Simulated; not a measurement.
# The complex V_O-H in CaO (Fm-3m) at charge +2

Wanted: the geometry of V_O-H at charge +2 in CaO (Fm-3m), and the states that it brings. We take a cell of 54 host atoms with 1 O taken out and 1 H put in.

Main program and level: unnamed code; plane-wave PAW DFT, r2SCAN; relaxation and single points of a defect supercell at fixed charge in a uniform background.

## (1) The structure

The cell holds 54 atoms: 27 Ca, 26 O and 1 H. Cell: a = 10.173 Å, b = 10.173 Å, c = 10.173 Å, α = 60.0°, β = 60.0°, γ = 60.0°. It derives from CaO (space group Fm-3m). Nearest the centre at fractional (0.500, 0.500, 0.500): H54 at 0.70 Å, Ca46 at 2.40 Å, Ca34 at 2.40 Å, Ca50 at 2.40 Å, Ca28 at 2.40 Å, Ca32 at 2.40 Å, Ca44 at 2.40 Å, O22 at 3.39 Å. The cell carries charge +2.

Known beforehand: the electronic dielectric constant, 3.85, and the static one, 16.67, computed on the host (DFPT, PBEsol, on the r2SCAN cell), and a cell off the functional's own equilibrium shifts the ionic part.

The cell's shortest repeat is 10.2 Å.

Spin is on, and the cell's moment is fixed at 1 μB.

## (2) Geometry, r2SCAN

Each atom starts 0.05 Å or so off its site in a random direction: a symmetric start keeps its symmetry, and would miss off-centre moves and Jahn–Teller distortions. Forces are taken at one point at (¼, ¼, ¼). The cell holds 2 electrons fewer than the neutral one, with a uniform background that keeps it neutral on the whole. The electron count is odd, so at least one spin is unpaired; this run locks the moment at 1 μB.

Input file qp2_M1.relax/input.yaml:

```yaml
crystal:
  lattice:
    - [0.0, 7.19307716, 7.19307716]
    - [7.19307716, 0.0, 7.19307716]
    - [7.19307716, 7.19307716, 0.0]
  atoms:
    - { symbol: Ca, position: [0.0, 0.0, 0.0] }
    - { symbol: O, position: [0.16666667, 0.16666667, 0.16666667] }
    - { symbol: Ca, position: [0.0, 0.0, 0.33333333] }
    - { symbol: O, position: [0.16666667, 0.16666667, 0.5] }
    - { symbol: Ca, position: [0.0, 0.0, 0.66666667] }
    - { symbol: O, position: [0.16666667, 0.16666667, 0.83333333] }
    - { symbol: Ca, position: [0.0, 0.33333333, 0.0] }
    - { symbol: O, position: [0.16666667, 0.5, 0.16666667] }
    - { symbol: Ca, position: [0.0, 0.33333333, 0.33333333] }
    - { symbol: O, position: [0.16666667, 0.5, 0.5] }
    - { symbol: Ca, position: [0.0, 0.33333333, 0.66666667] }
    - { symbol: O, position: [0.16666667, 0.5, 0.83333333] }
    - { symbol: Ca, position: [0.0, 0.66666667, 0.0] }
    - { symbol: O, position: [0.16666667, 0.83333333, 0.16666667] }
    - { symbol: Ca, position: [0.0, 0.66666667, 0.33333333] }
    - { symbol: O, position: [0.16666667, 0.83333333, 0.5] }
    - { symbol: Ca, position: [0.0, 0.66666667, 0.66666667] }
    - { symbol: O, position: [0.16666667, 0.83333333, 0.83333333] }
    - { symbol: Ca, position: [0.33333333, 0.0, 0.0] }
    - { symbol: O, position: [0.5, 0.16666667, 0.16666667] }
    - { symbol: Ca, position: [0.33333333, 0.0, 0.33333333] }
    - { symbol: O, position: [0.5, 0.16666667, 0.5] }
    - { symbol: Ca, position: [0.33333333, 0.0, 0.66666667] }
    - { symbol: O, position: [0.5, 0.16666667, 0.83333333] }
    - { symbol: Ca, position: [0.33333333, 0.33333333, 0.0] }
    - { symbol: O, position: [0.5, 0.5, 0.16666667] }
    - { symbol: Ca, position: [0.33333333, 0.33333333, 0.33333333] }
    - { symbol: Ca, position: [0.33333333, 0.33333333, 0.66666667] }
    - { symbol: O, position: [0.5, 0.5, 0.83333333] }
    - { symbol: Ca, position: [0.33333333, 0.66666667, 0.0] }
    - { symbol: O, position: [0.5, 0.83333333, 0.16666667] }
    - { symbol: Ca, position: [0.33333333, 0.66666667, 0.33333333] }
    - { symbol: O, position: [0.5, 0.83333333, 0.5] }
    - { symbol: Ca, position: [0.33333333, 0.66666667, 0.66666667] }
    - { symbol: O, position: [0.5, 0.83333333, 0.83333333] }
    - { symbol: Ca, position: [0.66666667, 0.0, 0.0] }
    - { symbol: O, position: [0.83333333, 0.16666667, 0.16666667] }
    - { symbol: Ca, position: [0.66666667, 0.0, 0.33333333] }
    - { symbol: O, position: [0.83333333, 0.16666667, 0.5] }
    - { symbol: Ca, position: [0.66666667, 0.0, 0.66666667] }
    - { symbol: O, position: [0.83333333, 0.16666667, 0.83333333] }
    - { symbol: Ca, position: [0.66666667, 0.33333333, 0.0] }
    - { symbol: O, position: [0.83333333, 0.5, 0.16666667] }
    - { symbol: Ca, position: [0.66666667, 0.33333333, 0.33333333] }
    - { symbol: O, position: [0.83333333, 0.5, 0.5] }
    - { symbol: Ca, position: [0.66666667, 0.33333333, 0.66666667] }
    - { symbol: O, position: [0.83333333, 0.5, 0.83333333] }
    - { symbol: Ca, position: [0.66666667, 0.66666667, 0.0] }
    - { symbol: O, position: [0.83333333, 0.83333333, 0.16666667] }
    - { symbol: Ca, position: [0.66666667, 0.66666667, 0.33333333] }
    - { symbol: O, position: [0.83333333, 0.83333333, 0.5] }
    - { symbol: Ca, position: [0.66666667, 0.66666667, 0.66666667] }
    - { symbol: O, position: [0.83333333, 0.83333333, 0.83333333] }
    - { symbol: H, position: [0.548786, 0.451214, 0.548786] }
  host:
    repeats: [3, 3, 3]
    atoms:
      - { symbol: Ca, position: [0.0, 0.0, 0.0] }
      - { symbol: O, position: [0.5, 0.5, 0.5] }
total_charge: 2
basis:
  ecutwfc: 500
  xc_grid: 2
hamiltonian:
  xc: r2scan
  pseudopotentials: { kind: paw, paw: { folder: soft_1 } }
kpoints:
  mp_grid: { grid: [1, 1, 1], shift: [0.25, 0.25, 0.25] }
magnetization:
  spin_polarized: true
  initial_magnetization: 1
  spin_locking: { lock_magnetization: hard }
scf:
  occupations: { method: fixed }
  max_iter: 100
output:
  forces: true
  charged_corrections:
    epsilon: 3.85
    static_epsilon: 16.67
    defect_position: [0.5, 0.5, 0.5]
relax:
  f_tol: 0.02
  max_steps: 80
  random_displacement: { amplitude: 0.05, seed: 2494 }
checkpoint:
  write: "../qp2_M1.relax.run"
  compress: false
  write_wavefunctions: true
  write_every: 100000
```

The run is started by

```sh
> dft run input.yaml --threads 4 --pin off --max-ram 15073MiB --backend cpu --events-out ev --progress --plain --runs-dir out
```

Numbers of over 12 decimals in the logs are rounded to 6 here.

Log:

```text
[... repeated set-up lines and file paths are left out, and long positions are rounded to six places ...]
Warning: This run holds its total moment fixed (magnetization.spin_locking.lock_magnetization: hard) and mixes its density by anderson or broyden (scf.mixing.algorithm, typed or taken by auto). [...]
Engine: dft, aarch64-unknown-linux-gnu
Pseudopotentials: kind: paw
Pseudopotential: Ca, paw, valence charge 10, recommended cutoff 500 eV (meta_gga), soft_1/Ca.paw
Pseudopotential: O, paw, valence charge 6, recommended cutoff 500 eV (meta_gga), soft_1/O.paw
Pseudopotential: H, paw, valence charge 1, recommended cutoff 500 eV (meta_gga), soft_1/H.paw
Functional definition: r2SCAN
  parameter k0 = 0.174
  parameter k1 = 0.065
  parameter a1 = 4.9479
  exchange = r2scan_x(k0 = k0, k1 = k1, a1 = a1)
  correlation = r2scan_c
Crystal: 54 atoms, lattice volume = 744.345 Å³
Basis set: ecut = 500 eV, 18883 PW (Γ), exchange–correlation on 150×150×150 points (8 copies of the dense FFT grid, shifted against one another)
Bands: 267, of which v1, the nominal top of the filled ones, is band 213 counted from 1 (212 counted from 0)
Symmetry: 1 space group operations
k-points: 1
Non-local potential: Ca, projectors of the file, l = 0: 3, l = 1: 2, l = 2: 2
Non-local potential: O, projectors of the file, l = 0: 2, l = 1: 2, l = 2: 1
Non-local potential: H, projectors of the file, l = 0: 2, l = 1: 1
PAW form: soft (Blöchl's): semilocal exchange-correlation on the pseudo side does not see the compensation charge
PAW frozen core: Ca, regenerated for the run's functional (the file was generated under x = pbe(κ = 0.804, μ = 0.219515), c = pbe(β = 0.066725))
PAW frozen core: O, regenerated for the run's functional (the file was generated under x = pbe(κ = 0.804, μ = 0.219515), c = pbe(β = 0.066725))
PAW one-centre angular grid: Ca, 302 points (default); XC on 160 Gauss nodes
PAW one-centre angular grid: O, 302 points (default); XC on 160 Gauss nodes
PAW one-centre angular grid: H, 302 points (default); XC on 160 Gauss nodes
Initial density: superposition of atomic densities (chi_scale 0.1, normalization cell, long waves kept (reshape's long-wave potential 0.30 eV rms))
Starting moments: Σ|m| = 1 μB on 54 of 54 sites
Initial wavefunctions: pseudopotential atomic-orbital guess
Functional: x = r2scan, c = r2scan; τ floored in thin density (d = 2e-4 eV/Å³)
SCF iter   1: F=—  HF=-64107.109828 eV  |F-HF|=—  |Δ(HF+E_count)|=         —  Δρ=4.59e-2 (↑4.32e-2 ↓4.59e-2)  dr2=5.59e1  dr2_τ=3.20e-1  dr2_m=6.11e-2  M=1.000 μB ∫|m|=1.046 μB  β_m=1.20  ethr=3.10e-3  ⟨swp⟩=9.0  Hψ=2820  notcnv=0  defer=102
preconditioner: auto → Resta (q_TF=auto, 2.485 Å⁻¹)  ε∞=3.0  [insulator: Δε(μ)=0.021 eV  Ē_g=18.348 eV  n_scr=180 (ndim 8)  ℏωp=26.2 eV  f_vac=0.000  ε∞_Penn≈3.0]
spin=Collinear: Resta preconditioning applied to the charge; magnetization (m = ρ↑ − ρ↓) channel mixes plain (no charge-response kernel on spin).
SCF iter   2: F=—  HF=-64100.204120 eV  |F-HF|=—  |Δ(HF+E_count)|=    6.91e0  Δρ=2.02e-2 (↑2.02e-2 ↓2.02e-2)  dr2=1.32e1  dr2_τ=2.17e-1  dr2_m=8.13e-3  M=1.000 μB ∫|m|=1.165 μB  β_m=1.20  ethr=3.10e-3  ⟨swp⟩=4.0  Hψ=1088  notcnv=0  defer=104  κ⁻¹=1.0e0(r=1)
SCF iter   3: F=—  HF=-64099.334725 eV  |F-HF|=—  |Δ(HF+E_count)|=   8.69e-1  Δρ=1.26e-2 (↑1.26e-2 ↓1.26e-2)  dr2=5.43e0  dr2_τ=5.27e-2  dr2_m=1.59e-3  M=1.000 μB ∫|m|=1.214 μB  β_m=1.20  ethr=3.10e-3  ⟨swp⟩=3.0  Hψ=993  notcnv=0  defer=103  κ⁻¹=4.5e-2(r=2)
SCF iter   4: F=—  HF=-64100.346859 eV  |F-HF|=—  |Δ(HF+E_count)|=    1.01e0  Δρ=5.07e-3 (↑4.90e-3 ↓5.07e-3)  dr2=6.14e-1  dr2_τ=1.09e-2  dr2_m=5.47e-3  M=1.000 μB ∫|m|=1.249 μB  β_m=1.20  ethr=1.28e-3  ⟨swp⟩=3.5  Hψ=1020  notcnv=0  defer=103  κ⁻¹=8.8e-3(r=3)
SCF iter   5: F=—  HF=-64100.520045 eV  |F-HF|=—  |Δ(HF+E_count)|=   1.73e-1  Δρ=3.15e-3 (↑3.14e-3 ↓3.15e-3)  dr2=1.70e-1  dr2_τ=4.60e-3  dr2_m=6.31e-4  M=1.000 μB ∫|m|=1.247 μB  β_m=1.20  ethr=1.45e-4  ⟨swp⟩=2.0  Hψ=600  notcnv=0  defer=104  κ⁻¹=2.6e-3(r=4)
SCF iter   6: F=—  HF=-64100.562755 eV  |F-HF|=—  |Δ(HF+E_count)|=   4.27e-2  Δρ=1.85e-3 (↑1.58e-3 ↓1.85e-3)  dr2=5.29e-2  dr2_τ=1.28e-3  dr2_m=1.36e-3  M=1.000 μB ∫|m|=1.250 μB  β_m=1.20  ethr=3.99e-5  ⟨swp⟩=3.0  Hψ=444  notcnv=0  defer=105  κ⁻¹=7.2e-4(r=5)
SCF iter   7: F=—  HF=-64100.572290 eV  |F-HF|=—  |Δ(HF+E_count)|=   9.54e-3  Δρ=9.82e-4 (↑7.77e-4 ↓9.82e-4)  dr2=1.14e-2  dr2_τ=4.55e-4  dr2_m=1.27e-3  M=1.000 μB ∫|m|=1.250 μB  β_m=1.20  ethr=1.24e-5  ⟨swp⟩=2.0  Hψ=669  notcnv=0  defer=105  κ⁻¹=5.4e-4(r=6)
SCF iter   8: F=—  HF=-64100.576811 eV  |F-HF|=—  |Δ(HF+E_count)|=   4.52e-3  Δρ=3.28e-4 (↑2.43e-4 ↓3.28e-4)  dr2=1.42e-3  dr2_τ=5.71e-5  dr2_m=7.34e-5  M=1.000 μB ∫|m|=1.250 μB  β_m=1.20  ethr=2.69e-6  ⟨swp⟩=2.0  Hψ=633  notcnv=0  defer=105  κ⁻¹=4.1e-5(r=7)
SCF iter   9: F=—  HF=-64100.578771 eV  |F-HF|=—  |Δ(HF+E_count)|=   1.96e-3  Δρ=2.14e-4 (↑1.76e-4 ↓2.14e-4)  dr2=4.97e-4  dr2_τ=2.62e-5  dr2_m=2.47e-5  M=1.000 μB ∫|m|=1.250 μB  β_m=1.20  ethr=3.34e-7  ⟨swp⟩=2.0  Hψ=571  notcnv=0  defer=105  κ⁻¹=5.8e-6(r=8)
SCF iter  10: F=—  HF=-64100.579166 eV  |F-HF|=—  |Δ(HF+E_count)|=   3.96e-4  Δρ=1.12e-4 (↑9.66e-5 ↓1.12e-4)  dr2=1.31e-4  dr2_τ=7.57e-6  dr2_m=4.60e-6  M=1.000 μB ∫|m|=1.250 μB  β_m=1.20  ethr=1.17e-7  ⟨swp⟩=2.0  Hψ=621  notcnv=0  defer=105  κ⁻¹=1.2e-5(r=8)
SCF iter  11: F=—  HF=-64100.579271 eV  |F-HF|=—  |Δ(HF+E_count)|=   1.04e-4  Δρ=6.98e-5 (↑5.51e-5 ↓6.98e-5)  dr2=4.66e-5  dr2_τ=2.44e-6  dr2_m=3.31e-6  M=1.000 μB ∫|m|=1.249 μB  β_m=1.20  ethr=3.09e-8  ⟨swp⟩=2.0  Hψ=618  notcnv=0  defer=105  κ⁻¹=1.2e-5(r=8)
SCF iter  12: F=—  HF=-64100.579308 eV  |F-HF|=—  |Δ(HF+E_count)|=   3.77e-5  Δρ=2.36e-5 (↑1.99e-5 ↓2.36e-5)  dr2=6.46e-6  dr2_τ=1.27e-7  dr2_m=1.56e-7  M=1.000 μB ∫|m|=1.249 μB  β_m=1.20  ethr=2.35e-9  ⟨swp⟩=2.0  Hψ=1562  notcnv=0  κ⁻¹=1.6e-5(r=8)
SCF iter  13: F=—  HF=-64100.579310 eV  |F-HF|=—  |Δ(HF+E_count)|=   1.46e-6  Δρ=1.41e-5 (↑1.07e-5 ↓1.41e-5)  dr2=2.26e-6  dr2_τ=2.55e-8  dr2_m=6.30e-8  M=1.000 μB ∫|m|=1.249 μB  β_m=1.20  ethr=1.52e-9  ⟨swp⟩=3.0  Hψ=1113  notcnv=0  κ⁻¹=1.2e-5(r=8)
SCF iter  14: F=-64100.579310 eV  HF=-64100.579310 eV  |F-HF|=2.06e-7  |Δ(HF+E_count)|=   5.38e-7  Δρ=7.67e-6 (↑5.57e-6 ↓7.67e-6)  dr2=5.94e-7  dr2_τ=5.63e-9  dr2_m=1.59e-8  M=1.000 μB ∫|m|=1.249 μB  ethr=5.33e-10  ⟨swp⟩=3.0  Hψ=1124  notcnv=0
SCF 1 converged in 14 iterations: F = -64100.579310 eV  dr2 = 5.94e-7
  greatest PAW one-centre occupation: 0.995 electrons in one spin orbital (limit 2), on the Ca atom at site 45 (counted from 0), in its partial waves of l = 0
[...]
SCF iter   2: F=—  HF=-64102.673654 eV  |F-HF|=—  |Δ(HF+E_count)|=   6.36e-7  Δρ=8.39e-6 (↑8.10e-6 ↓8.39e-6)  dr2=1.02e-6  dr2_τ=1.68e-8  dr2_m=5.91e-9  M=1.000 μB ∫|m|=1.252 μB  β_m=1.20  ethr=4.18e-10  ⟨swp⟩=2.0  Hψ=466  notcnv=0  defer=97  κ⁻¹=1.0e0(r=1)
SCF iter   3: F=—  HF=-64102.673655 eV  |F-HF|=—  |Δ(HF+E_count)|=   8.62e-7  Δρ=4.15e-6 (↑3.42e-6 ↓4.15e-6)  dr2=2.37e-7  dr2_τ=4.70e-9  dr2_m=1.04e-8  M=1.000 μB ∫|m|=1.252 μB  β_m=1.20  ethr=2.40e-10  ⟨swp⟩=2.0  Hψ=784  notcnv=0  defer=97  κ⁻¹=1.8e-1(r=2)
SCF iter   4: F=—  HF=-64102.673655 eV  |F-HF|=—  |Δ(HF+E_count)|=   2.07e-7  Δρ=2.74e-6 (↑1.93e-6 ↓2.74e-6)  dr2=9.97e-8  dr2_τ=8.70e-10  dr2_m=2.53e-9  M=1.000 μB ∫|m|=1.252 μB  β_m=1.20  ethr=2.35e-11  ⟨swp⟩=3.0  Hψ=1386  notcnv=0  κ⁻¹=4.0e-2(r=3)
SCF iter   5: F=—  HF=-64102.673655 eV  |F-HF|=—  |Δ(HF+E_count)|=   3.27e-8  Δρ=2.20e-6 (↑1.36e-6 ↓2.20e-6)  dr2=4.89e-8  dr2_τ=5.15e-10  dr2_m=2.55e-9  M=1.000 μB ∫|m|=1.252 μB  β_m=1.20  ethr=2.35e-11  ⟨swp⟩=3.0  Hψ=1124  notcnv=0  κ⁻¹=1.0e-2(r=4)
SCF iter   6: F=—  HF=-64102.673655 eV  |F-HF|=—  |Δ(HF+E_count)|=   8.42e-9  Δρ=1.55e-6 (↑9.46e-7 ↓1.55e-6)  dr2=1.98e-8  dr2_τ=1.24e-10  dr2_m=7.85e-10  M=1.000 μB ∫|m|=1.252 μB  β_m=1.20  ethr=1.15e-11  ⟨swp⟩=3.0  Hψ=1051  notcnv=0  κ⁻¹=3.5e-3(r=5)
SCF iter   7: F=—  HF=-64102.673655 eV  |F-HF|=—  |Δ(HF+E_count)|=   5.24e-9  Δρ=1.29e-6 (↑7.31e-7 ↓1.29e-6)  dr2=1.32e-8  dr2_τ=6.03e-11  dr2_m=6.47e-10  M=1.000 μB ∫|m|=1.252 μB  β_m=1.20  ethr=4.66e-12  ⟨swp⟩=3.0  Hψ=1043  notcnv=0  κ⁻¹=1.6e-3(r=6)
SCF iter   8: F=-64102.673655 eV  HF=-64102.673655 eV  |F-HF|=4.37e-10  |Δ(HF+E_count)|=   4.87e-9  Δρ=1.03e-6 (↑5.76e-7 ↓1.03e-6)  dr2=8.31e-9  dr2_τ=4.59e-11  dr2_m=4.18e-10  M=1.000 μB ∫|m|=1.252 μB  ethr=3.10e-12  ⟨swp⟩=3.0  Hψ=1083  notcnv=0
SCF 6 converged in 8 iterations: F = -64102.673655 eV  dr2 = 8.31e-9
relax step   6: F+E_penalty+E_count = -64102.67365477 eV  Δ(F+E_penalty+E_count) = -3.987e-7 eV  max|allowed force component| = 1.512e-2 eV/Å  Δτ_max = 0.0000 Å  (8 SCF iters, accepted)
NSCF: frozen V_eff on 1 k-points
the band table was solved once a step of the walk had ended and its energy, with any forces and stress, was formed, with the checks that follow a solve (2473 applications of the Hamiltonian). They found nothing against the state; [...]
iter 1 solved again at ethr=1.98e-12 eV; its pass at ethr=3.10e-3 eV (dr2=8.40e-9 eV) is discarded
SCF iter   1: F=—  HF=-64102.673655 eV  |F-HF|=—  |Δ(HF+E_count)|=         —  Δρ=1.03e-6 (↑5.75e-7 ↓1.03e-6)  dr2=8.32e-9  dr2_τ=4.57e-11  dr2_m=4.24e-10  M=1.000 μB ∫|m|=1.252 μB  β_m=1.20  ethr=1.98e-12  ⟨swp⟩=2.0  Hψ=1709  notcnv=0
SCF iter   2: F=-64102.673655 eV  HF=-64102.673655 eV  |F-HF|=6.48e-10  |Δ(HF+E_count)|=  7.28e-10  Δρ=9.74e-7 (↑5.55e-7 ↓9.74e-7)  dr2=7.37e-9  dr2_τ=3.06e-11  dr2_m=3.32e-10  M=1.000 μB ∫|m|=1.252 μB  ethr=1.96e-12  ⟨swp⟩=2.0  Hψ=806  notcnv=0
SCF 7 converged in 2 iterations: F = -64102.673655 eV  dr2 = 7.37e-9
NSCF: frozen V_eff on 1 k-points
the band table was solved once a step of the walk had ended and its energy, with any forces and stress, was formed, with the checks that follow a solve (1746 applications of the Hamiltonian). They found nothing against the state; [...]
SCF converged after 2 iterations
Stability not checked: this state was not tested for a lower state beside it, because the mixer in use, unlike msr1, does not test its closes by its own steps (another_mixer; see scf.mixing.algorithm and scf.lower_state_search)
Magnetization: 1.0000 μB (213.0000 up, 212.0000 down)
Absolute magnetization: 1.2544 μB (∫|ρ↑−ρ↓|, with the PAW one-centre terms)
Spin contamination: 0.0019 ħ² per cell (⟨S²⟩ above its minimum at these occupations)
Per-site moments (μB) at R_I (Å): [(-0.000846059, 0.989447), (0.061582, 0.987325), (-0.0011882, 0.988780), [... 51 left out ...]
Free energy (F): -64102.673655 eV
Harris-Foulkes:  -64102.673655 eV  (|F-HF|=6.48e-10)
Internal energy: -64102.673655 eV  (E = F + TS)
E sigma→0 (E₀):  -64102.673655 eV
Fermi energy:    7.241810 (↑ 7.201837, ↓ 7.241810) eV
--- Per-component energies (eV) ---
  E_band       = -3087.379147
  E_kinetic    = 11336.349505
  E_local      = -24131.467220  (includes V_loc(G=0)·N_el)
  E_nonlocal   = 3760.604714
  E_hartree    = 8052.270333
  E_xc         = -5323.175420
  E_vxc        = -7578.521041  (∫ρ·V_xc dr)
  E_paw        = -27799.302054  (= ΣΔE_a)
  E_vpaw       = -3044.333930  (= ΣTr[D̂ρ^β])
  E_aug_tail   = 0.006823  (compensation charges beyond the density's cutoff)
  E_vtau       = 465.441345  (kinetic-family band-sum trace: ∫τ·v_τ [+ j·A + Jᵃ·Aᵃ] dr)
  E_ewald      = -29991.171897
  E_core_change = -6.788439  (= ΣΔE_core)
  E_smearing   = -0.000000  (= −TS)
  E_closure    = 0.000000  (closes the sum)
  E_deformation_potential = 38.456561  (in the stress; not in F)
  Σ components = -64102.673655   (vs F -64102.673655, Δ=0.00e0)
--- Forces (eV/Å), atoms counted from 1 ---
  atom   1  Ca    -0.00418772     0.00349387     0.00112038
  atom   2  O     -0.00136325     0.00281304    -0.00090339
  [... 9 atoms left out ...]
  atom  12  O     -0.00263648     0.00315194     0.00102833
  [... 15 atoms left out ...]
  atom  28  Ca    -0.00256721     0.00007183    -0.00617946
  atom  29  O     -0.00336644    -0.00025381     0.00259148
  [... 1 atom left out ...]
  atom  31  O      0.00003308    -0.00076514    -0.00032751
  atom  32  Ca    -0.00671086    -0.00824828     0.00274645
  [... 1 atom left out ...]
  atom  34  Ca     0.00315752     0.00375932     0.00198707
  [... 9 atoms left out ...]
  atom  44  Ca    -0.00255543    -0.00210229    -0.00075431
  [... 1 atom left out ...]
  atom  46  Ca    -0.00036035     0.00999681    -0.00134467
  [... 3 atoms left out ...]
  atom  50  Ca    -0.00057621     0.00123510     0.00272203
  [... 3 atoms left out ...]
  atom  54  H      0.00036321    -0.01362724     0.00278882
  max |Σ_I F_I| component: 8.05e-2 eV/Å
--- Charged-cell corrections in eV (Makov–Payne, q = +2.000 e, ε = 16.670) ---
  F (periodic)     = -64102.673655  (uncorrected; the corrections below are reported, never added to it)
  E_corr1          = +0.550589  (monopole, q²α_M/2εL)
  F Makov-Payne    = -64102.123065  (F + E_corr1; no measured alignment; for a localised charge, not one spread in a band: unchecked)
  no potential alignment in this run, which stands beside a crystal: run the host's input off dft write-host-input, and read the two finished runs by dft place-levels (neither reads a slab, a wire or a sheet, whose cell leaves a vacuum)
--- Band table (eV) ---
  k-point 0 ↑: bands = ["-31.7180", "-31.6991", "-31.6888", "-31.6832", [... 259 left out ...] "15.7638", "15.7739", "15.8395", "15.8425"]
  k-point 0 ↓: bands = ["-31.7196", "-31.7009", "-31.6902", "-31.6844", [... 259 left out ...] "15.7699", "15.7759", "15.8456", "15.8460"]
--- Relaxed structure (6 steps of the walk, 6 accepted, 0 SCFs on fresh bases) ---
  F+E_penalty+E_count = -64102.67365477 eV   max|allowed force component| = 1.512e-2 eV/Å
  atoms:
    - { symbol: Ca, position: [0.001172, -0.001257, 0.000302] }
    - { symbol: O, position: [0.167773, 0.165467, 0.166471] }
    [... 9 atoms left out ...]
    - { symbol: O, position: [0.170211, 0.498688, 0.831206] }
    [... 15 atoms left out ...]
    - { symbol: Ca, position: [0.327963, 0.325311, 0.673493] }
    - { symbol: O, position: [0.501174, 0.498823, 0.831092] }
    [... 1 atom left out ...]
    - { symbol: O, position: [0.501359, 0.829681, 0.169403] }
    - { symbol: Ca, position: [0.327884, 0.671883, 0.327248] }
    [... 1 atom left out ...]
    - { symbol: Ca, position: [0.327929, 0.672127, 0.673531] }
    [... 9 atoms left out ...]
    - { symbol: Ca, position: [0.674507, 0.325186, 0.327121] }
    [... 1 atom left out ...]
    - { symbol: Ca, position: [0.674553, 0.325550, 0.673424] }
    [... 3 atoms left out ...]
    - { symbol: Ca, position: [0.674559, 0.672098, 0.327097] }
    [... 3 atoms left out ...]
    - { symbol: H, position: [0.501527, 0.498270, 0.500739] }
```

Elapsed: 3.5 min, on 4 threads of Arm Neoverse V2, shared host; peak memory 3.1 GiB.

Relaxation path:

```tsv
step	energy less that of the first step (eV)	largest force component (eV/Å)
1	0.0000	4.7461
2	-1.5576	1.8277
3	-1.9055	0.8653
4	-2.0695	0.3018
5	-2.0943	0.0157
6	-2.0943	0.0151
```

The atoms that moved most (Å, from the sites as typed, ahead of the random displacement, the mean shift of all atoms taken out):

```tsv
atom	dx	dy	dz	length
H54	0.000	-0.684	-0.001	0.684
Ca46	0.000	0.107	0.001	0.107
Ca50	0.001	0.014	0.096	0.097
Ca44	-0.096	0.014	-0.002	0.097
Ca34	0.096	0.012	0.001	0.097
Ca28	-0.001	0.012	-0.096	0.097
Ca32	0.001	-0.081	-0.001	0.081
O26	0.018	0.032	-0.001	0.037
```

The largest force component ends at 0.0151 eV/Å, within the tolerance of 0.02 eV/Å. The energy fell by 2.09 eV, counted from the randomly displaced start.

The atoms nearest to the centre after the run:

```tsv
atom	distance (Å)
H54	0.018
Ca32	2.481
Ca34	2.486
Ca50	2.494
Ca28	2.494
Ca44	2.501
Ca46	2.503
O16	3.355
O31	3.358
O10	3.358
O26	3.362
O33	3.362
O12	3.362
O29	3.368
O43	3.371
O22	3.374
```

Neighbours of the added atoms: H54: Ca46 2.49, Ca28 2.49, Ca34 2.49 Å.

(Continued in part 2 of 2.)

[Logs are printed without paths, hosts, clocks, repeated set-up lines and the standing remarks that a program may print on its own settings, such as how far it seeks lower states.]

[Hosts, paths, dates, database ids (printed as entryN), source tags and the programs' standing remarks are cut or masked in the printed files.]

[A defect's name tells the site on which it was built; relaxed atoms can leave that site.]

[For some hosts the program warned that the k-mesh of the response run may be too coarse for force constants and the static dielectric constant; such warnings are not shown here.]
